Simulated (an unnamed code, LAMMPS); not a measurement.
**Li+ FSI- in diglyme and tetrahydrofuran at 350 K (144 atoms): cheaper and dearer calculations compared**

Aim: see how far forces, energy, pressure and gap of Li+ FSI- in diglyme and tetrahydrofuran at 350 K (144 atoms) move when the settings change, and what each change costs. A setting counts as converged where the r.m.s. difference of forces stays under 1 % of the r.m.s. force.

Main program and level: unnamed code; Kohn-Sham DFT, PBE+D3(BJ), PAW (set soft_2), plane waves.

## 1. Set-up

The cell holds 144 atoms: 38 C, 18 O, 82 H, 1 N, 2 S, 2 F and 1 Li. Its edges and angles: a = 11.565 Å, b = 11.565 Å, c = 11.565 Å, α = 90.0°, β = 90.0°, γ = 90.0°. 3 diglyme, 5 tetrahydrofuran, 1 Li+, 1 FSI- placed at random, at 1.02 g/cm³; overlaps pushed apart, then 10 ps at 550 K with Joung-Cheatham ions (J. Phys. Chem. B 112, 9020 (2008)); MMFF94 bonds, angles, torsions, charges and radii (Halgren, J. Comput. Chem. 17, 490 (1996)) in harmonic and 12-6 forms; charges of ions scaled by 0.8. Snapshot after 30 ps at 350 K and fixed volume.

What the set-up can't give: The network of contacts between molecules at the start is that of the classical potential that made the cell, and needn't be the one that DFT or experiment would give. The density was typed from a rule of thumb and may lie off the real one at this temperature. Sampling is at Γ alone, for a cell whose shortest periodic width is 12 Å.

## 2. The classical run that made the cell

A classical potential makes the cell.

This step: classical MD, Joung-Cheatham ions (J. Phys. Chem. B 112, 9020 (2008)); MMFF94 bonds, angles, torsions, charges and radii (Halgren, J. Comput. Chem. 17, 490 (1996)) in harmonic and 12-6 forms; charges of ions scaled by 0.8 (LAMMPS 22 Jul 2025 - Update 4).

File in.lmp:

```
# Li+ FSI- in diglyme and tetrahydrofuran
units real
atom_style full
boundary p p p
bond_style harmonic
angle_style harmonic
dihedral_style opls
improper_style harmonic
special_bonds lj 0 0 0.5 coul 0 0 0.75
read_data data.lmp
neigh_modify delay 0 every 1 check yes one 4000
comm_modify cutoff 12.0
timestep 0.5
thermo_style custom step time temp pe press density
thermo_modify norm yes
# push overlapping molecules apart
pair_style soft 2.6
pair_coeff * * 0.0
variable a equal ramp(1,60)
fix ad all adapt 1 pair soft a * * v_a
velocity all create 550 793565 mom yes dist gaussian
fix lim all nve/limit 0.03
fix lan all langevin 550 550 50 793566 zero yes
thermo 1000
run 3000 post no
unfix ad
pair_style lj/cut/coul/long 9.0
pair_modify mix arithmetic tail yes
pair_coeff 1 1 0.0678 3.3680   # C
pair_coeff 2 2 0.0763 3.0430   # O
pair_coeff 3 3 0.0216 2.5400   # H
pair_coeff 4 4 0.0721 3.5530   # N
pair_coeff 5 5 0.2681 3.4180   # S
pair_coeff 6 6 0.0763 3.0960   # O
# [... 20 lines left out ...]
compute msd all msd com yes
thermo 7500
fix md all nvt temp 350 350 100
run 30000 post no
print "== T350: mean square displacement over the hold $(c_msd[4]:%.2f) A^2"
unfix md
uncompute msd
write_dump all custom T350.dump id type xs ys zs modify sort id
```

Launch:

```console
> lmp -in in.lmp -log none -nocite
```

Numbers of over 12 decimals in the logs are rounded to 6 here.

The program printed:

```text
LAMMPS (22 Jul 2025 - Update 4)
Reading data file ...
  orthogonal box = (0 0 0) to (11.56491 11.56491 11.56491)
  144 atoms
  orthogonal box = (0 0 0) to (11.56491 11.56491 11.56491)
  139 bonds
  255 angles
  279 dihedrals
   Step          Time           Temp          PotEng         Press         Density
         0   0              550            0.71330129    -1088.1382      1.0200011
      1000   500            472.77677      2.0622731      15589.745      1.0200011
      2000   1000           509.45711      2.1403665      16860.854      1.0200011
      3000   1500           465.25269      1.9530812      13480.911      1.0200011
[... 29 lines left out ...]
   Step          Time           Temp          PotEng         Press         Density
[... 4 lines left out ...]
   Step          Time           Temp          PotEng         Press         Density
[... 2 lines left out ...]
     30000   29000          306.88894      0.38251351    -1417.8844      1.0200011
     37500   36500          348.64102      0.46583348    -1111.5927      1.0200011
     45000   44000          352.93773      0.5406292      1871.8398      1.0200011
     47000   46000          358.4657       0.47075608     7661.7201      1.0200011
== T350: mean square displacement over the hold 20.73 A^2
```

The input also reads data.lmp (atoms, bonds and types; not printed here).

## 3. Plane-wave single point

The first run fixes the reference, at a cutoff of 420 eV.

File input.yaml:

```yaml
crystal:
  lattice:
    - [11.56491, 0.0, 0.0]
    - [0.0, 11.56491, 0.0]
    - [0.0, 0.0, 11.56491]
  atoms:
    - { symbol: C, position: [0.10623, 0.10176, 0.42052] }
    - { symbol: O, position: [0.12328, 0.10409, 0.29674] }
    - { symbol: C, position: [0.02652, 0.05602, 0.23418] }
    - { symbol: C, position: [0.90837, 0.10737, 0.26158] }
    - { symbol: O, position: [0.89111, 0.21952, 0.21495] }
    - { symbol: C, position: [0.96889, 0.30441, 0.25882] }
    - { symbol: C, position: [0.94552, 0.42305, 0.20976] }
    - { symbol: O, position: [0.98402, 0.43108, 0.08751] }
    - { symbol: C, position: [0.92058, 0.36364, 0.01246] }
    - { symbol: H, position: [0.05484, 0.02535, 0.43961] }
    - { symbol: H, position: [0.18906, 0.08998, 0.46066] }
    - { symbol: H, position: [0.05686, 0.17304, 0.45171] }
    - { symbol: H, position: [0.05396, 0.05919, 0.14159] }
    - { symbol: H, position: [0.02677, 0.96043, 0.25706] }
    - { symbol: H, position: [0.84349, 0.06023, 0.21682] }
    - { symbol: H, position: [0.88822, 0.11477, 0.35258] }
    - { symbol: H, position: [0.05028, 0.28414, 0.22287] }
    - { symbol: H, position: [0.9706, 0.29474, 0.3504] }
    - { symbol: H, position: [0.85479, 0.44875, 0.20574] }
    - { symbol: H, position: [0.99992, 0.47995, 0.26216] }
    - { symbol: H, position: [0.94954, 0.39088, 0.9228] }
    - { symbol: H, position: [0.95139, 0.27764, 0.01518] }
    - { symbol: H, position: [0.82604, 0.37555, 0.02931] }
    - { symbol: C, position: [0.87835, 0.46599, 0.59055] }
    - { symbol: O, position: [0.82947, 0.38549, 0.50204] }
    - { symbol: C, position: [0.7403, 0.30495, 0.54444] }
    - { symbol: C, position: [0.62719, 0.37398, 0.57952] }
    - { symbol: O, position: [0.6344, 0.41215, 0.6932] }
    - { symbol: C, position: [0.53778, 0.47756, 0.72373] }
    - { symbol: C, position: [0.4299, 0.39703, 0.75143] }
    - { symbol: O, position: [0.4493, 0.31238, 0.83367] }
    - { symbol: C, position: [0.44079, 0.36594, 0.94612] }
    [... 106 atom lines left out ...]
    - { symbol: F, position: [0.58215, 0.59865, 0.36031] }
    - { symbol: S, position: [0.85287, 0.7748, 0.43542] }
    - { symbol: O, position: [0.9745, 0.75815, 0.42661] }
    - { symbol: O, position: [0.81571, 0.88926, 0.41451] }
    - { symbol: F, position: [0.83725, 0.76051, 0.57096] }
    - { symbol: Li, position: [0.43111, 0.8364, 0.27209] }
kpoints:
  mp_grid: { grid: [1, 1, 1] }
hamiltonian:
  xc: pbe
  dispersion: d3bj
scf:
  occupations: { method: fixed }
output:
  forces: true
  stress: true
  populations: true
  dos:
    method: { smearing: { sigma: 0.15 } }
    de: 0.1
    projected: { site_lists: { C: [C], F: [F], H: [H], Li: [Li], "N": ["N"] } }
  eigenvalues: true
  write_density: true
  write_potential: true
  volumetric_format: npy
```

Launch:

```console
> dft run input.yaml --threads 4 --pin off --max-ram 8192MiB --backend cpu --events-out ev --progress --plain --runs-dir out
```

The program printed:

```text
Engine: dft, aarch64-unknown-linux-gnu
Pseudopotentials: kind: paw
Pseudopotential: C, paw, valence charge 4, recommended cutoff 420 eV (normal), C.paw
Pseudopotential: O, paw, valence charge 6, recommended cutoff 420 eV (normal), O.paw
Pseudopotential: H, paw, valence charge 1, recommended cutoff 420 eV (normal), H.paw
Pseudopotential: N, paw, valence charge 5, recommended cutoff 420 eV (normal), N.paw
Pseudopotential: S, paw, valence charge 6, recommended cutoff 420 eV (normal), S.paw
Pseudopotential: F, paw, valence charge 7, recommended cutoff 420 eV (normal), F.paw
Pseudopotential: Li, paw, valence charge 3, recommended cutoff 420 eV (normal), Li.paw
[... 5 lines on functional and potentials left out ...]
Crystal: 144 atoms, lattice volume = 1546.774 Å³
Basis set: ecut = 420 eV, 30215 PW (Γ), exchange–correlation on 160×160×160 points (8 copies of the dense FFT grid, shifted against one another)
Bands: 332, of which v1, the nominal top of the filled ones, is band 188 counted from 1 (187 counted from 0)
Symmetry: 1 space group operations
Space group: P1 (ITA 1), of the structure as read, at distance tolerance 1.2e-4 Å
k-points: 1
[... 15 lines on functional and potentials left out ...]
Initial density: superposition of atomic densities (neutral atoms: chi_scale 0, normalization atom), corrected by the library's trained network
Initial wavefunctions: pseudopotential atomic-orbital guess
Functional: x = pbe(κ = 0.804, μ = 0.219515), c = pbe(β = 0.066725)
SCF iter   1: F=—  HF=-25060.365622 eV  |F-HF|=—  |Δ(HF+E_count)|=         —  Δρ=6.28e-3  dr2=1.05e0  ethr=1.77e-3  ⟨swp⟩=4.0  Hψ=1256  notcnv=0  defer=141
preconditioner: auto → Resta (q_TF=auto, 2.155 Å⁻¹)  ε∞=2.3  [insulator: Δε(μ)=4.252 eV  Ē_g=15.582 eV  n_scr=250 (ndim 8)  ℏωp=17.8 eV  f_vac=0.284  ε∞_Penn≈2.3]
SCF iter   2: F=—  HF=-25060.089364 eV  |F-HF|=—  |Δ(HF+E_count)|=   2.76e-1  Δρ=3.40e-3  dr2=2.22e-1  ethr=2.79e-4  ⟨swp⟩=2.0  Hψ=423  notcnv=0  defer=139
SCF iter   3: F=—  HF=-25060.059558 eV  |F-HF|=—  |Δ(HF+E_count)|=   2.98e-2  Δρ=1.55e-3  dr2=6.02e-2  ethr=5.91e-5  ⟨swp⟩=3.0  Hψ=376  notcnv=0  defer=142
SCF iter   4: F=—  HF=-25060.048471 eV  |F-HF|=—  |Δ(HF+E_count)|=   1.11e-2  Δρ=5.80e-4  dr2=7.66e-3  ethr=1.60e-5  ⟨swp⟩=3.0  Hψ=568  notcnv=0  defer=142
SCF iter   5: F=—  HF=-25060.047494 eV  |F-HF|=—  |Δ(HF+E_count)|=   9.77e-4  Δρ=2.39e-4  dr2=9.33e-4  ethr=2.04e-6  ⟨swp⟩=2.0  Hψ=372  notcnv=0  defer=142
SCF iter   6: F=—  HF=-25060.047501 eV  |F-HF|=—  |Δ(HF+E_count)|=   7.14e-6  Δρ=1.50e-4  dr2=2.98e-4  ethr=2.48e-7  ⟨swp⟩=2.0  Hψ=383  notcnv=0  defer=142
SCF iter   7: F=—  HF=-25060.047447 eV  |F-HF|=—  |Δ(HF+E_count)|=   5.45e-5  Δρ=4.17e-5  dr2=2.61e-5  ethr=7.92e-8  ⟨swp⟩=2.0  Hψ=381  notcnv=0  defer=141
SCF iter   8: F=—  HF=-25060.047323 eV  |F-HF|=—  |Δ(HF+E_count)|=   1.24e-4  Δρ=1.49e-5  dr2=3.42e-6  ethr=6.93e-9  ⟨swp⟩=2.0  Hψ=518  notcnv=0  defer=139
SCF iter   9: F=—  HF=-25060.047323 eV  |F-HF|=—  |Δ(HF+E_count)|=   3.66e-8  Δρ=7.59e-6  dr2=7.98e-7  ethr=9.11e-10  ⟨swp⟩=2.0  Hψ=381  notcnv=0  defer=139
SCF iter  10: F=-25060.047323 eV  HF=-25060.047323 eV  |F-HF|=9.18e-9  |Δ(HF+E_count)|=   1.02e-7  Δρ=1.97e-6  dr2=6.58e-8  ethr=2.66e-11  ⟨swp⟩=22.0  Hψ=3345  notcnv=0
SCF 1 converged in 10 iterations: F = -25060.047323 eV  dr2 = 6.58e-8
  greatest PAW one-centre occupation: 1.000 electrons in one spin orbital (limit 2), on the Li atom at site 143 (counted from 0), in its partial waves of l = 0
WARN: The input density's exchange-correlation potential varies sharply where the density is thin. Do not read a vacuum level from v_tot or v_xc, or from such a field of the output density. On a cell that repeats whose density bears no net charge and no dipole along the vacuum's axis use v_es (v_loc + v_h of the components); [...]
SCF converged after 10 iterations
Free energy (F): -25060.047323 eV
Harris-Foulkes:  -25060.047323 eV  (|F-HF|=9.18e-9)
Internal energy: -25060.047323 eV  (E = F + TS)
E sigma→0 (E₀):  -25060.047323 eV
Fermi energy:    -0.206716 eV
--- Per-component energies (eV) ---
  E_band       = -3182.101518
  E_kinetic    = 8617.335140
  E_local      = -32838.915503  (includes V_loc(G=0)·N_el)
  E_nonlocal   = 2252.652481
  E_hartree    = 12660.914426
  E_xc         = -4328.598386
  E_vxc        = -5391.477253  (∫ρ·V_xc dr)
  E_paw        = -8425.099069  (= ΣΔE_a)
  E_vpaw       = -1143.455503  (= ΣTr[D̂ρ^β])
  E_aug_tail   = -0.066363  (compensation charges beyond the density's cutoff)
  E_ewald      = -2991.570502
  E_disp       = -6.699548  (pairwise vdW)
  E_smearing   = -0.000000  (= −TS)
  E_closure    = 0.000000  (closes the sum)
  Σ components = -25060.047323   (vs F -25060.047323, Δ=0.00e0)
--- Forces (eV/Å), atoms counted from 1 ---
  atom   1  C     -0.19221011    -1.41143965    -1.69127549
  atom   2  O     -0.00814228     0.53051415     0.55200906
  atom   3  C      0.84890263    -1.56150842     0.48867682
  atom   4  C      0.97577609     1.19570029    -0.80486179
  atom   5  O     -0.66264723     0.67759746    -0.52284991
  atom   6  C     -1.06391807    -0.33581633    -1.37812544
  atom   7  C      0.16094699    -0.61940998    -1.15125397
  atom   8  O      0.97440640     1.11915476     2.26840821
  atom   9  C     -0.16847185     0.96025271    -1.63556026
  atom  10  H     -0.20491299    -0.52975025     0.36062217
  atom  11  H      0.70297643     0.30456424     0.33597960
  atom  12  H     -0.22993119     1.17187783     0.43001352
  atom  13  H     -0.58929109     0.32889582     0.48592989
  atom  14  H     -0.40579362     0.74524433    -0.24999421
[...]
atom 143  F     -0.49910349    -0.27783776     1.25889791
  atom 144  Li     0.21977150     0.20889982     0.37168243
  max |Σ_I F_I| component: 1.28e-4 eV/Å
--- Stress (GPa, compression-positive) ---
        2.706589       0.427202       0.695975
        0.427203       4.137174       0.046161
        0.695975       0.046161       2.050847
  P = ⅓ Tr σ = 2.9649 GPa (29.649 kbar)
--- Band table (eV) ---
  k-point 0: bands = ["-44.7485", "-27.2455", "-26.5349", "-23.3770", [... 316 levels ...], "10.6516", "10.7197", "10.7849", "10.8473", "10.9128", "10.9260", "10.9765", "11.0266", "11.0648", "11.0813", "11.1271", "11.1545"]
--- Löwdin populations: 144 sites ---
  site symbol       q [e]
     0      C      4.2422
     1      O      6.3609
     2      C      4.0788
[...]
143     Li      2.2185
  spilling = 0.014596 (of n_electrons = 376.000000)
```

Elapsed: 18 s, on 4 threads of Arm Neoverse V2, shared host; peak memory 1.9 GiB; 67 s of CPU time.

The program notes that the exchange-correlation potential is rough where the density is thin.

The run gave:

```yaml
free_energy: -25060.0473 eV
free_energy_per_atom: -174.0281 eV/atom
scf_cycles: 10
pressure: 2.965 GPa
r_m_s_force_component: 0.976 eV/Å
longest_force: 5.135 eV/Å
fermi_energy: -0.2067 eV
spacing_of_highest_filled_and_lowest_empty_level: 3.728 eV
spilling_of_the_projection: 0.0146
```

The r.m.s. force component of 0.98 eV/Å and the pressure of 3.0 GPa set the scale for the differences below.

[end of part 1 of 3]

[Logs are printed without paths, hosts, clocks, repeated set-up lines and the standing remarks that a program may print on its own settings, such as how far it seeks lower states.]

[Hosts, paths, dates, database ids (printed as entryN), source tags and the programs' standing remarks are cut or masked in the printed files.]

[The MMFF94 radii named for the starting cell were scaled by 0.96; in molecules described by MMFF94, hydrogen bound to N, O or S took a small fixed 12-6 site in their place.]
